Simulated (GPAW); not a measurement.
# NaF (Villiaumite): what the settings do to the optical spectrum

Aim: to see which settings the spectrum of NaF (Villiaumite) depends on, and what each costs.

Calculated with GPAW 26.7.0; DFT, PBE, plane-wave PAW (GPAW data sets), scalar-relativistic, RPA, optical limit.

**1. The starting structure**

The structure is cubic, space group Fm-3m (No. 225). The conventional cell has a = 4.640 Å, b = 4.640 Å, c = 4.640 Å, α = 90.00°, β = 90.00°, γ = 90.00°. Nearest to Na lie 6 F at 2.32 Å. F has 6 Na at 2.32 Å nearest. Farther neighbours and most contacts between anions are not listed.

**2. Ground state**

The self-consistent density comes first; it also tells whether there is a gap, which decides the occupations and the need for a Drude term.

This step: DFT, PBE, plane-wave PAW (GPAW data sets), scalar-relativistic, ground state (GPAW 26.7.0).

gs.py

```python
from ase import Atoms
from ase.dft.bandgap import bandgap
from gpaw import GPAW, PW, FermiDirac

atoms = Atoms(['Na', 'F'],
              cell=[[0.000000000000, 2.320000000000, 2.320000000000],
                    [2.320000000000, 0.000000000000, 2.320000000000],
                    [2.320000000000, 2.320000000000, 0.000000000000]],
              scaled_positions=[[0.000000000000, 0.000000000000, 0.000000000000],
                                [0.500000000000, 0.500000000000, 0.500000000000]],
              pbc=[True, True, True])
atoms.calc = GPAW(mode=PW(500), xc='PBE', kpts={'size': (8, 8, 8), 'gamma': True},
                  occupations=FermiDirac(0.05), maxiter=150, txt='gs.txt')
print('energy (eV)', atoms.get_potential_energy())
print('Fermi level (eV)', atoms.calc.get_fermi_level())
print('valence electrons', atoms.calc.get_number_of_electrons())
print('gap (eV)', bandgap(atoms.calc, output=None)[0])
print('direct gap (eV)', bandgap(atoms.calc, direct=True, output=None)[0])
atoms.calc.write('gs.gpw')
```

Started as:

```bash
$ OMP_NUM_THREADS=1 python gs.py
```

Numbers of over 12 decimals in the logs are rounded to 6 here.

Log:

```text
__  _  _
 | _ |_)|_||  |
 |__||  | ||/\| - 26.7.0

Versions:
  Python: 3.12.14
  ASE:    3.29.0
  Numpy:  2.5.5
  Scipy:  1.18.1
  Libxc:  7.0.0

Input parameters:
  mode=PW(ecut=500.0),
  kpts=MonkhorstPack(size=(8, 8, 8), gamma=True),
  maxiter=150,
  occupations=Occupations(name='fermi-dirac', width=0.05, fixmagmom=False),
  xc=XC(name='PBE')

Diagonalizing LCAO Hamiltonian
Converting LCAO to pw mode

[...]
|          1 |       -20.670 |     2.000 |
|          2 |       -20.670 |     2.000 |
[...]
|          9 |        25.481 |     0.000 |
|         10 |        25.481 |     0.000 |

Gap: 6.299 eV
Transition (v -> c):
  (s=0, k=0, n=6, [0.00, 0.00, 0.00]) -> (s=0, k=0, n=7, [0.00, 0.00, 0.00])
No difference between direct/indirect transitions

--- standard output ---
energy (eV) -8.411097
Fermi level (eV) 0.147876
valence electrons 14.0
gap (eV) 6.299381
direct gap (eV) 6.299381
[key lines of the parts left out:]
Converged in 9 steps
Free energy:      -8.411097
dipole moment: (-4.317916, -4.317916, -4.317916)  # |e|*Ang
```

It took 6.7 s on 1 thread of Arm Neoverse V1, shared host; peak memory 0.13 GiB.

Read-outs, printed or worked out from the files:

| Quantity | Value |
| --- | --- |
| energy | -8.411 eV |
| Fermi energy | 0.1479 eV |
| gap on the k-mesh | 6.299 eV |
| direct gap on the mesh | 6.299 eV |
| electrons | 14 |

There is a gap, 6.30 eV on this mesh (points off the mesh can give less), so no carriers' term is needed.

**3. Bands for the response**

At the fixed density, many empty bands are solved on the mesh of the response, since the spectrum sums over them.

This step: DFT, PBE, plane-wave PAW (GPAW data sets), scalar-relativistic, bands at fixed density (GPAW 26.7.0).

nscf.py

```python
from ase.dft.bandgap import bandgap
from gpaw import GPAW, FermiDirac

calc = GPAW('gs.gpw').fixed_density(kpts={'size': (13, 13, 13), 'gamma': True}, nbands=28, convergence={'bands': 22},
                                    occupations=FermiDirac(0.001), txt='nscf.txt')
print('gap (eV)', bandgap(calc, output=None)[0])
print('direct gap (eV)', bandgap(calc, direct=True, output=None)[0])
print('top band over the Fermi level (eV)', min(calc.get_eigenvalues(kpt=k)[21] for k in range(len(calc.get_ibz_k_points()))) - calc.get_fermi_level())
calc.write('full.gpw', mode='all')
```

Started as:

```bash
$ OMP_NUM_THREADS=1 python nscf.py
```

Log:

```text
Diagonalizing LCAO Hamiltonian
Converting LCAO to pw mode
convergence criteria:
- Maximum integral of absolute [eigenst]ate change: 4e-08 eV^2 / valence electron
maximum number of iterations: 150

SCF iterations
|iter     |      energy | eigst |  dens |
|iter:   1||             | +3.04 |       |
|iter:   2||             | +1.24 |       |
|iter:   3||             | -1.24 |       |
|iter:   4||             | -2.93 |       |
|iter:   5||             | -4.86 |       |
|iter:   6||             | -6.34 |       |
|iter:   7||             | -7.38 |       |
|iter:   8||             | -8.24c|       |
SCF steps: 8
  __  _  _
 | _ |_)|_||  |
 |__||  | ||/\| - 26.7.0

Versions:
  Python: 3.12.14
  ASE:    3.29.0
  Numpy:  2.5.5
  Scipy:  1.18.1
  Libxc:  7.0.0

Input parameters:
  mode=PW(ecut=500.0),
  convergence={'bands': 22},
  gpts=array([18, 18, 18]),
  kpts=MonkhorstPack(size=(13, 13, 13), gamma=True),
  maxiter=150,
  nbands=28,
  occupations=Occupations(name='fermi-dirac', width=0.001, fixmagmom=False),
  parallel={},
  xc=XC(name='PBE')

--- standard output ---
gap (eV) 6.299381
direct gap (eV) 6.299381
top band over the Fermi level (eV) 37.874385
```

Wall time 29 s (1 thread); peak memory 0.16 GiB.

**4. Dielectric function, RPA**

Transitions between filled and empty bands, summed over the zone, give the optical response, so mesh, band count and broadening shape it.

The induced potential is part of this response.

This step: DFT, PBE, plane-wave PAW (GPAW data sets), scalar-relativistic, RPA, optical limit (GPAW 26.7.0).

df.py

```python
from gpaw.response.df import DielectricFunction

df = DielectricFunction('full.gpw', frequencies={'type': 'nonlinear', 'domega0': 0.03, 'omega2': 8},
                        ecut=60,
                        eta=0.2,
                        nbands=22,
                        txt='df.txt')
for direction in ['x']:
    df.get_dielectric_function(xc='RPA', direction=direction, filename=f'df_{direction}.csv')
```

Started as:

```bash
$ OMP_NUM_THREADS=1 python df.py
```

Log:

```text
Using integrator: PointIntegrator
NonLinearFrequencyDescriptor(from 0.000 to 68.379 eV, 503 points)
Nonperiodic BCs:  [False False False]
Using integrator: PointIntegrator
NonLinearFrequencyDescriptor(from 0.000 to 68.379 eV, 503 points)
Nonperiodic BCs:  [False False False]

Calculating chi0 body with:
    Ground state adapter containing:
    Number of spins: 1
    Number of kpoints: 2197
    Number of irreducible kpoints: 84
    Number of completely occupied states: 7
    Number of partially occupied states: 7

    Linear response parametrization:
    q_c: [0.0, 0.0, 0.0]
[...]
Calculating chi0 optical extensions with:
    Ground state adapter containing:
    Number of spins: 1
    Number of kpoints: 2197
    Number of irreducible kpoints: 84
    Number of completely occupied states: 7
    Number of partially occupied states: 7

    Linear response parametrization:
    Number of frequency points: 503
    Planewave cutoff: 60.0
    Number of bands: 22
    Number of planewaves: 27
    Broadening (eta): 0.2
Integrating chi0 head and wings.

Symmetries of q_c:
    Direct symmetries (Uq -> q): 48
    Indirect symmetries (TUq -> q): 0
In total 48 allowed symmetries.

84 groups of equivalent kpoints. 96.176604% reduction.

Integral kind: spectral function wings
```

Run time: 6.5 s. Hardware: 1 thread; peak memory 0.21 GiB.

Numbers from this step:

| Item | Value |
| --- | --- |
| electronic dielectric constant ε∞, mean over x, y and z (by symmetry where fewer were run) | 1.760 |
| main peak of Im epsilon, first axis | 13.99 eV |

The Im ε, E ∥ x has structure finer than the step of the table below, so its rows give means over 1 eV, whole bins alone (the curve runs from 0 to 21.9 eV). Peaks (eV: height): 11.3: 0.983, 14.0: 1.49, 20.4: 1.01.

Values under the direct gap are tails of Lorentzian lines. Table of Im ε, E ∥ x by photon energy; means over each step:

| photon energy (eV) | Im ε, E ∥ x |
| --- | --- |
| 1 | 0.00204 |
| 2 | 0.00438 |
| 3 | 0.00752 |
| 4 | 0.0126 |
| 5 | 0.0238 |
| 6 | 0.0984 |
| 7 | 0.429 |
| 8 | 0.608 |
| 9 | 0.692 |
| 10 | 0.762 |
| 11 | 0.906 |
| 12 | 0.769 |
| 13 | 0.681 |
| 14 | 1.28 |
| 15 | 0.884 |
| 16 | 0.709 |
| 17 | 0.632 |
| 18 | 0.578 |
| 19 | 0.695 |
| 20 | 0.932 |
| 21 | 0.680 |

**5. ALDA kernel**

The adiabatic LDA kernel adds short-range exchange and correlation to the response; in crystals it binds no excitons.

This step: DFT, PBE, plane-wave PAW (GPAW data sets), scalar-relativistic, linear-response TDDFT with the ALDA kernel, optical limit (GPAW 26.7.0).

Changes to df.py since step 4:

```diff
@@ -8,2 +8,2 @@
 for direction in ['x']:
-    df.get_dielectric_function(xc='RPA', direction=direction, filename=f'df_{direction}.csv')
+    df.get_dielectric_function(xc='ALDA', direction=direction, filename=f'df_{direction}.csv')
```

Started as:

```bash
$ OMP_NUM_THREADS=1 python df.py
```

Log:

```text
Using integrator: PointIntegrator
NonLinearFrequencyDescriptor(from 0.000 to 68.379 eV, 503 points)
Nonperiodic BCs:  [False False False]
Using integrator: PointIntegrator
NonLinearFrequencyDescriptor(from 0.000 to 68.379 eV, 503 points)
Nonperiodic BCs:  [False False False]

Calculating chi0 body with:
    Ground state adapter containing:
    Number of spins: 1
    Number of kpoints: 2197
    Number of irreducible kpoints: 84
    Number of completely occupied states: 7
    Number of partially occupied states: 7

    Linear response parametrization:
    q_c: [0.0, 0.0, 0.0]
[...]
Calculating chi0 optical extensions with:
    Ground state adapter containing:
    Number of spins: 1
    Number of kpoints: 2197
    Number of irreducible kpoints: 84
    Number of completely occupied states: 7
    Number of partially occupied states: 7

    Linear response parametrization:
    Number of frequency points: 503
    Planewave cutoff: 60.0
    Number of bands: 22
    Number of planewaves: 27
    Broadening (eta): 0.2
Integrating chi0 head and wings.

Symmetries of q_c:
    Direct symmetries (Uq -> q): 48
    Indirect symmetries (TUq -> q): 0
In total 48 allowed symmetries.

84 groups of equivalent kpoints. 96.176604% reduction.

Integral kind: spectral function wings
```

Run time: 7 s. Hardware: 1 thread; peak memory 0.31 GiB.

This step gave:

```
electronic dielectric constant ε∞, mean over x, y and z (by symmetry where fewer were run) : 1.798
main peak of Im epsilon, first axis                                                        : 13.92 eV
```

The Im ε has structure finer than the step of the table below, so its rows give means over 1 eV, whole bins alone (the curve runs from 0 to 21.9 eV). Peaks (eV: height): base run 11.3: 0.983, 14.0: 1.49, 20.4: 1.01; ALDA kernel 11.3: 1.03, 14.0: 1.60, 20.3: 1.06.

The runs together. The Im ε by photon energy; means over each step:

```
photon energy (eV)  base run  ALDA kernel
                 1   0.00204      0.00219
                 2   0.00438      0.00471
                 3   0.00752      0.00809
                 4    0.0126       0.0136
                 5    0.0238       0.0257
                 6    0.0984        0.107
                 7     0.429        0.467
                 8     0.608        0.662
                 9     0.692        0.751
                10     0.762        0.823
                11     0.906        0.959
                12     0.769        0.793
                13     0.681        0.752
                14      1.28         1.36
                15     0.884        0.874
                16     0.709        0.758
                17     0.632        0.693
                18     0.578        0.634
                19     0.695        0.780
                20     0.932         1.00
                21     0.680        0.670
```

ε∞ goes from 1.76 to 1.80 and the main peak goes from 14.0 to 13.9 eV, at about the same cost with the bands' step included (this step alone took 7 s, against 6.5 s).

**6. Outcome**

```yaml
electronic_dielectric_constant_eps_infinity_mean_over_x_y_and_z_by_symmetry_where_fewer_were_run_rpa: 1.76
main_peak_of_im_epsilon_first_axis: 14.0 eV
```

In words: ε∞ moves in “ALDA kernel” (+2 %). On the mesh the gap is 6.30 eV and the least direct gap 6.30 eV. In the base spectrum excitons and phonon-assisted transitions are missing; PBE gaps are as a rule too small, which pulls the onset down and ε∞ up. The sum runs over mesh points, so small or evenly spaced maxima can still be ripples of the mesh. In this version of GPAW the matrix elements of the optical limit are incomplete, which can lower ε − 1 by up to a tenth where first-row anions or d states rule, and shift it by more in d metals.

[Machine, clock and banner lines and Python warnings are left out of the logs.]

[Logs are printed without paths, hosts, clocks, repeated set-up lines and the standing remarks that a program may print on its own settings, such as how far it seeks lower states.]

[Hosts, paths, dates, database ids (printed as entryN), source tags and the programs' standing remarks are cut or masked in the printed files.]
